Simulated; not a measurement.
# Na_Ca in CaO (Fm-3m), charge +1, part 2 of 2

How does the lattice of CaO (Fm-3m) respond to Na_Ca at charge +1, and which states lie at the filling edge? The model is a cell of 54 host atoms with 1 Ca taken out and 1 Na put in.

Plane-wave PAW DFT, r2SCAN; relaxation and single points of a defect supercell at fixed charge in a uniform background.

So far: The structure; Relaxation, r2SCAN.

## (3) Single point

Level of this step: plane-wave PAW DFT, r2SCAN; single point of a charged defect supercell on the structure relaxed with r2SCAN; PAW set soft_1.

The relaxed structure is kept and the sampling changed to a 2×2×2 shifted mesh. This run also reports how far each state near the gap is spread, and the spin density at the nuclei.

The sampling is now a 2×2×2 shifted mesh.

The input, qp1_M2.point/input.yaml:

```yaml
crystal:
  checkpoint: "../qp1_M2.relax.run"
  host: checkpoint
total_charge: 1
basis:
  ecutwfc: 500
  xc_grid: 2
hamiltonian:
  xc: r2scan
  pseudopotentials: { kind: paw, paw: { folder: soft_1 } }
kpoints:
  mp_grid: { grid: [2, 2, 2], shift: [0.5, 0.5, 0.5] }
magnetization:
  spin_polarized: true
  initial_magnetization: 2
  spin_locking: { lock_magnetization: hard }
scf:
  occupations: { method: fermi_dirac, width: 0.01 }
  max_iter: 80
output:
  forces: true
  eigenvalues: true
  charged_corrections:
    epsilon: 3.85
    static_epsilon: 16.67
    defect_position: [0.666667, 0.666667, 0.333333]
  eigenstates: { localisation: true }
  populations: true
  efg: {}
  band_densities: [{ bands: [v1, v1] }, { bands: [c1, c1] }]
  write_density: true
  write_potential: true
  volumetric_format: npy
  elf: true
checkpoint:
  read: "../qp1_M2.relax.run"
  write: "../qp1_M2.point.run"
  compress: false
  write_wavefunctions: false
  write_every: 100000
```

Started as:

```bash
dft run input.yaml --threads 8 --pin off --max-ram 15073MiB --backend cpu --events-out ev --progress --plain --runs-dir out
```

Numbers of over 12 decimals in the logs are rounded to 6 here.

Log:

```text
[...]
crystal.checkpoint: the structure is that of <dir>, a `relax` run, at its step 4: its result, under r2scan at a charge of 1 e; 54 atoms read, 0 with a starting moment; crystal.structure_sha256 for this input is
[...]
Crystal: 54 atoms, lattice volume = 744.345 Å³
Basis set: ecut = 500 eV, 18883 PW (Γ), exchange–correlation on 150×150×150 points (8 copies of the dense FFT grid, shifted against one another)
Bands: 270, of which v1, the nominal top of the filled ones, is band 215 counted from 1 (214 counted from 0)
Symmetry: 1 space group operations
[...]
k-points: 4 of 8 (time reversal used)
[...]
Stability of the state it starts from, as read at its close in the collinear treatment: not read, because the mixer in use, unlike msr1, does not test its closes by its own steps (another_mixer); its run was given moments
Starting moments: Σ|m| = 2 μB on 54 of 54 sites; this step starts from the density that it was given
[...]
SCF iter  11: F=-64309.659585 eV  HF=-64309.659585 eV  |F-HF|=3.59e-8  |Δ(HF+E_count)|=   1.35e-7  Δρ=1.21e-6 (↑1.13e-6 ↓1.21e-6)  dr2=1.76e-8  dr2_τ=7.75e-10  dr2_m=3.40e-10  M=2.000 μB ∫|m|=2.362 μB  ethr=2.33e-11  ⟨swp⟩=6.1  Hψ=9843  notcnv=0
SCF 1 converged in 11 iterations: F = -64309.659585 eV  dr2 = 1.76e-8
[...]
this state was not tested for a lower state beside it, because the mixer in use, unlike msr1, does not test its closes by its own steps (another_mixer; see scf.mixing.algorithm and scf.lower_state_search)
SCF converged after 11 iterations
Magnetization: 2.0000 μB (216.0000 up, 214.0000 down)
Absolute magnetization: 2.3626 μB (∫|ρ↑−ρ↓|, with the PAW one-centre terms)
[...]
Per-site moments (μB) at R_I (Å): [(-0.00226788, 0.955947), (0.074656, 0.989104), (-0.00205637, 0.988882), [... 51 left out ...]
Free energy (F): -64309.659585 eV
[...]
Internal energy: -64309.654627 eV  (E = F + TS)
E sigma→0 (E₀):  -64309.657106 eV
Entropy (-TS):   -0.004957 eV (-0.092 meV/atom)
Fermi energy:    7.008748 (↑ 9.399992, ↓ 7.002021) eV
[...]
--- Forces (eV/Å), atoms counted from 1 ---
  atom   1  Ca    -0.00119228    -0.00173895     0.00975357
  atom   2  O     -0.00587040    -0.00460825     0.00180770
  [... 25 atoms left out ...]
  atom  28  O      0.00660044     0.00124430     0.01366877
  [... 3 atoms left out ...]
  atom  32  O      0.00665181     0.01263884     0.00147114
  atom  33  Ca    -0.00971325    -0.00991392    -0.01034847
  atom  34  O     -0.01337610    -0.00673642    -0.00614413
  atom  35  Ca     0.01262932     0.00092865    -0.01349071
  [... 8 atoms left out ...]
  atom  44  O      0.01177129     0.00777449     0.00676202
  atom  45  Ca    -0.00967587    -0.00700863    -0.00889903
  atom  46  O     -0.00646701    -0.01267720    -0.00041798
  [... 3 atoms left out ...]
  atom  50  O     -0.00676245    -0.00030139    -0.01083555
  atom  51  Na    -0.00038031    -0.00007538    -0.00004677
  [... 3 atoms left out ...]
  max |Σ_I F_I| component: 3.46e-2 eV/Å
--- PAW observables at the nuclei: V_zz in 10²¹ V/m², potentials from the cell's mean, atoms counted from 1 ---
  [... 54 lines on atoms farther from the defect left out ...]
  atom  28  O  V_zz =    +0.919450   η = 0.1271   by run symmetry: allowed
            electrostatic potential = -624.440343 V   contact ρ = 2155.680399 e/Å³   contact ρ_s (e/Å³): all electrons +0.103992, valence +0.296092
  [... 6 lines on atoms farther from the defect left out ...]
  atom  32  O  V_zz =    +0.919983   η = 0.1263   by run symmetry: allowed
[...]
atom  33  Ca V_zz =    -0.338204   η = 0.9452   by run symmetry: allowed
[...]
atom  34  O  V_zz =    +0.919791   η = 0.1235   by run symmetry: allowed
[...]
atom  35  Ca V_zz =    -0.355761   η = 0.9988   by run symmetry: allowed
[...]
atom  44  O  V_zz =    +0.923256   η = 0.1247   by run symmetry: allowed
[...]
atom  45  Ca V_zz =    -0.341537   η = 0.8883   by run symmetry: allowed
[...]
atom  46  O  V_zz =    +0.921817   η = 0.1243   by run symmetry: allowed
[...]
atom  50  O  V_zz =    +0.924517   η = 0.1249   by run symmetry: allowed
[...]
atom  51  Na V_zz =    -0.023159   η = 0.1555   by run symmetry: allowed
[...]
--- Charged-cell corrections in eV (Makov–Payne, q = +1.000 e, ε = 3.850 of the electrons, 16.670 with the ions) ---
[...]
E_corr1          = +0.595995  (monopole, q²α_M/2εL)
  F Makov-Payne    = n/a  (the rows are of the electrons' constant alone; dft place-levels tells what screens the charge)
[...]
--- Band table (eV; the first three rows and the last of 8) ---
[...]
[... further k-points left out ...]
--- Löwdin populations: 54 sites ---
  site symbol       q [e]    m [muB]
     0     Ca      8.3294    -0.0036
     1      O      7.3238     0.0788
  [... 25 atoms left out ...]
    27      O      7.2949     0.1263
  [... 3 atoms left out ...]
    31      O      7.2950     0.1262
    32     Ca      8.3264    -0.0032
    33      O      7.2950     0.1262
    34     Ca      8.3265    -0.0032
  [... 8 atoms left out ...]
    43      O      7.2949     0.1264
    44     Ca      8.3263    -0.0032
    45      O      7.2950     0.1262
  [... 3 atoms left out ...]
    49      O      7.2950     0.1262
    50     Na      8.3186    -0.0074
  [... 3 atoms left out ...]
  spilling = 0.017345 (of n_electrons = 430.000000)
--- Band densities, each state counted as filled ---
  window                                       electrons  max residual (eV)  cut levels
  bands: [v1, v1]                    1.000000 + 1.000000             4.7e-4           2
  bands: [c1, c1]                    1.000000 + 1.000000             4.7e-4           2
```

It took 4.1 min on 8 threads of Arm Neoverse N1, shared host; peak memory 8.7 GiB.

Under r2SCAN at a 2×2×2 shifted mesh the largest force component on this structure is 0.02 eV/Å.

States next to the filling edge at the first k-point, on the run's own zero (eigenstates.tsv). The participation number counts the atoms that a state is spread over, of 54; bands count from 0.

| spin | band | energy (eV) | occupation | participation | largest share on | share |
| --- | --- | --- | --- | --- | --- | --- |
| down | 208 | 6.839 | 1.00 | 23.5 | O44 | 0.08 |
| down | 209 | 6.839 | 1.00 | 23.5 | O28 | 0.07 |
| down | 210 | 6.862 | 1.00 | 21.7 | O44 | 0.05 |
| down | 211 | 6.890 | 1.00 | 16.1 | O44 | 0.12 |
| down | 212 | 6.890 | 1.00 | 16.1 | O28 | 0.14 |
| down | 213 | 6.995 | 0.67 | 29.7 | O44 | 0.04 |
| down | 214 | 7.154 | 0.00 | 28.2 | O44 | 0.05 |
| down | 215 | 7.154 | 0.00 | 28.2 | O46 | 0.05 |
| down | 216 | 12.029 | 0.00 | 43.9 | Ca25 | 0.03 |
| down | 217 | 12.047 | 0.00 | 43.9 | Ca25 | 0.03 |
| down | 218 | 12.047 | 0.00 | 43.9 | Ca37 | 0.03 |
| up | 210 | 6.704 | 1.00 | 25.2 | O24 | 0.05 |
| up | 211 | 6.709 | 1.00 | 28.3 | O34 | 0.06 |
| up | 212 | 6.709 | 1.00 | 28.3 | O28 | 0.05 |
| up | 213 | 6.850 | 1.00 | 29.9 | O40 | 0.04 |
| up | 214 | 6.996 | 1.00 | 29.7 | O38 | 0.04 |
| up | 215 | 6.996 | 1.00 | 29.7 | O52 | 0.04 |
| up | 216 | 12.030 | 0.00 | 43.9 | Ca25 | 0.03 |
| up | 217 | 12.048 | 0.00 | 43.9 | Ca43 | 0.03 |
| up | 218 | 12.048 | 0.00 | 43.9 | Ca37 | 0.03 |
| up | 219 | 12.536 | 0.00 | 42.9 | Ca11 | 0.04 |
| up | 220 | 12.539 | 0.00 | 42.8 | Ca1 | 0.04 |

Valence electrons by atom (Löwdin), nearest atoms first, with the excess over far atoms of the same element, which can also hold differences between inequivalent host sites (the log counts sites from 0):

| atom | distance from the centre (Å) | electrons | excess |
| --- | --- | --- | --- |
| Na51 | 0.00 | 8.319 | - |
| O28 | 2.48 | 7.295 | -0.027 |
| O32 | 2.48 | 7.295 | -0.027 |
| O44 | 2.48 | 7.295 | -0.027 |
| O34 | 2.48 | 7.295 | -0.027 |
| O46 | 2.48 | 7.295 | -0.027 |
| O50 | 2.48 | 7.295 | -0.027 |
| Ca33 | 3.36 | 8.326 | -0.004 |

The largest moments in the atoms' spheres: O6 0.12, O44 0.12, O28 0.12, O46 0.12, O50 0.12, O34 0.12 μB.

Isotropic hyperfine couplings from the contact spin densities (Fermi contact term with core polarisation, no dipolar part), the largest:

| atom | isotope | distance from the centre (Å) | contact spin density (e/Å³) | A (MHz) |
| --- | --- | --- | --- | --- |
| Na51 | 23Na | 0.00 | -0.0671 | -5.9 |
| O6 | 17O | 7.19 | 0.110 | -5.0 |
| O44 | 17O | 2.48 | 0.104 | -4.7 |
| O28 | 17O | 2.48 | 0.104 | -4.7 |
| O32 | 17O | 2.48 | 0.104 | -4.7 |
| O46 | 17O | 2.48 | 0.104 | -4.7 |
| O34 | 17O | 2.48 | 0.104 | -4.7 |
| O50 | 17O | 2.48 | 0.104 | -4.7 |
| O38 | 17O | 5.36 | 0.0687 | -3.1 |
| O22 | 17O | 5.36 | 0.0687 | -3.1 |

Spin density in the ac plane at fractional y = 0.667, through the centre, with atoms of Ca and Na within 0.45 Å of it.

Values in units of 1e-4 e/Å³, 13 rows by 16 columns, each cell a mean:
```
-7.1 -4.1 -3.2 -3.2 -3.3 -5.9 -4.2 -2.7 -3.2 -3.5 -6.1 -6.1 -2.6 -3.5 -3.2 -4.2
-3.5 -3.1 -3.9 -2.5 -2.9 -3.4 -2.5 -3.1 -2.6 -2.6 -4.8 -3.7 -3.1 -3.0 -2.1 -3.2
-3.6 -2.4 -3.2 -3.8 -3.0 -3.7 -2.6 -2.4 -3.3 -3.0 -4.4 -4.2 -2.2 -3.1 -2.9 -2.8
-4.8 -3.0 -3.1 -3.1 -5.0 -6.3 -3.1 -3.3 -3.0 -3.3 -6.4 -4.9 -3.0 -3.0 -2.6 -5.0
-7.7 -3.4 -3.4 -3.4 -4.3 -8.8 -4.1 -4.0 -4.7 -4.0 -7.1 -6.6 -2.8 -3.5 -3.1 -5.4
-3.2 -2.6 -2.8 -2.1 -2.9 -3.9 -2.5 -3.7 -3.0 -3.2 -4.3 -3.4 -3.1 -2.8 -2.1 -3.0
-3.7 -2.4 -3.2 -3.1 -2.8 -4.8 -3.7 -3.6 -4.4 -3.1 -5.2 -4.7 -3.4 -4.4 -3.0 -3.0
-4.2 -2.9 -2.8 -3.1 -3.5 -4.2 -3.9 -2.9 -3.3 -2.0 -2.0 -3.1 -3.0 -3.7 -3.3 -3.4
-8.8 -4.4 -5.1 -4.6 -5.5 -9.4 -4.0 -5.0 -5.3 -2.2 -7.0 -3.7 -3.7 -5.6 -4.0 -6.0
-4.5 -3.4 -3.1 -2.9 -3.5 -4.6 -3.2 -3.6 -3.6 -3.2 -2.6 -1.5 -2.6 -3.3 -3.5 -4.1
-4.1 -2.5 -3.4 -2.7 -2.8 -3.8 -2.5 -3.7 -4.1 -3.3 -5.4 -4.1 -3.4 -4.5 -3.0 -4.4
-3.8 -2.4 -2.4 -2.9 -2.6 -3.2 -2.6 -2.1 -3.2 -3.3 -3.8 -4.4 -2.5 -3.6 -3.3 -3.1
-7.5 -3.2 -3.5 -2.9 -4.7 -7.6 -3.8 -3.3 -3.1 -3.4 -7.5 -5.4 -4.1 -4.6 -3.4 -5.7
```
Columns run along a (10.2 Å), rows up along c (10.2 Å). Atoms in or near the plane, at fractional coordinates: Ca at (0.00, 0.00), Ca at (0.00, 0.33), Ca at (0.00, 0.67), Ca at (0.33, 0.00), Ca at (0.34, 0.33), Ca at (0.34, 0.66), Ca at (0.67, 0.00), Na at (0.67, 0.33), Ca at (0.67, 0.66).

Valence density in the ac plane at fractional y = 0.667, through the centre, with atoms of Ca and Na within 0.45 Å of it. It is the smooth field of the valence electrons, not physical close to the nuclei.

Ten steps, logarithmic in the rise over the least value, from '0' (0 e/Å³) to '9' (20 e/Å³), each cell a mean:
```
76520001467641000256753000146
45420000145531000024542100013
12100000001210000000121000000
00000000000000000000000000000
00000000000000000000000000000
21000012331000001332100000233
54100014665300002566410001356
76410013677520001577641000357
76520001467641000357753000146
55420000145541000024553100013
12210000001210000001221000000
00000000000000000000000000000
00000000000000000000000000000
20000012332000000121000000233
53100014665300000477300001356
76300013677630000489830000367
76520001467641000158851000146
55420000135531000013431000013
12110000001210000000000000000
00000000000000000000000000000
00000000000000000100000000010
21000012332000001343100001233
64100014665300002566520001356
76310014677520001577742000367
```
Columns run along a (10.2 Å), rows up along c (10.2 Å). Atoms in or near the plane, at fractional coordinates: Ca at (0.00, 0.00), Ca at (0.00, 0.33), Ca at (0.00, 0.67), Ca at (0.33, 0.00), Ca at (0.34, 0.33), Ca at (0.34, 0.66), Ca at (0.67, 0.00), Na at (0.67, 0.33), Ca at (0.67, 0.66).

ELF in the ac plane at fractional y = 0.667, through the centre, with atoms of Ca and Na within 0.45 Å of it. It is the smooth field of the valence electrons, not physical close to the nuclei.

Ten even steps from '0' (0.02) to '9' (0.85), each cell a mean:
```
99930003999981000599996000179
89830010279972011038996001015
23200121002420012101331001200
00000001000000001000000000000
00110000000011000000011100000
41021015763012002665101100477
97200028999500005999830001799
99710017999950003999982000599
99940002899982000599996000179
99840010279982000058996101015
23310021003430011001442001200
00000000000000001000000000000
00110000000011000000001000000
40021015763001100221001100577
96100028999600000566400001799
99610017999950000553540000699
99930002899982000155561000279
99830010279982001014551001016
23310021002430011100000001100
00000000000000000000000000000
00110000000011000110001100010
41021015763012003776201101577
97100028999500005999930001799
99710017999950003999993000699
```
Columns run along a (10.2 Å), rows up along c (10.2 Å). Atoms in or near the plane, at fractional coordinates: Ca at (0.00, 0.00), Ca at (0.00, 0.33), Ca at (0.00, 0.67), Ca at (0.33, 0.00), Ca at (0.34, 0.33), Ca at (0.34, 0.66), Ca at (0.67, 0.00), Na at (0.67, 0.33), Ca at (0.67, 0.66).

From the caveats of place-levels on the r2SCAN run of this state at a 2×2×2 shifted mesh, each cut to its opening words:

- charge +1 (2 μB): it parts from the run at its places by a charge that spreads by about 3.8 Å along one vector (1.4 Å or more is wide), by its potential at epsilon 3.85, taken [...]
- charge +1 (2 μB): its alignment with the host at atomic sites is doubtful: the cell is too small to show whether the defect's potential has decayed: take a larger one
- charge +1 (2 μB): flagged: stability check not made

## (4) Results

```yaml
charge: +1
total_moment: 2.00 μB, locked in the input
energy_gained_in_the_first_finished_relaxation_of_this_state_as_set_up: 0.89 eV, from the randomly displaced start
largest_displacement_from_the_ideal_sites: 0.08 Å
neighbours_of_na51: O 2.48, O 2.48, O 2.48, O 2.48, O 2.48, O 2.48 Å
move_of_na51_off_its_site: 0.00 Å
states_at_the_filling_edge: filled in part
largest_moment_in_an_atom_s_sphere: 0.12 μB on O6; 6 others come within a tenth of that
```

What this shows: At charge +1 the cell relaxes by 0.89 eV from its start (a figure that depends in part on that start) in its first finished relaxation; after the last one (r2SCAN) atoms stand up to 0.08 Å from the ideal sites. place-levels (r2SCAN) holds charge +1 at 0 μB (lowest) and 2 μB (0.00 eV over the lowest), and puts (+1/0) at 0.00 eV (with band filling) above the valence top, with a gap of 4.20 eV. The energy fell by 0.894 eV from the randomly displaced start; against the sites as typed, O28 ends farthest off, by 0.08 Å, once the mean shift is taken out. Under r2SCAN at a 2×2×2 shifted mesh, some levels at the filling edge are filled in part, under a smearing of 0.01 eV. Under r2SCAN the spin or a carrier reads as spread out; as far as it is, those hyperfine couplings shrink as the cell grows and aren't those of a centre alone. Limits: r2SCAN makes the gap too small and tends to spread out bound carriers.

[Logs are printed without paths, hosts, clocks, repeated set-up lines and the standing remarks that a program may print on its own settings, such as how far it seeks lower states.]

[Hosts, paths, dates, database ids (printed as entryN), source tags and the programs' standing remarks are cut or masked in the printed files.]

[A defect's name tells the site on which it was built; relaxed atoms can leave that site.]

[For some hosts the program warned that the k-mesh of the response run may be too coarse for force constants and the static dielectric constant; such warnings are not shown here.]
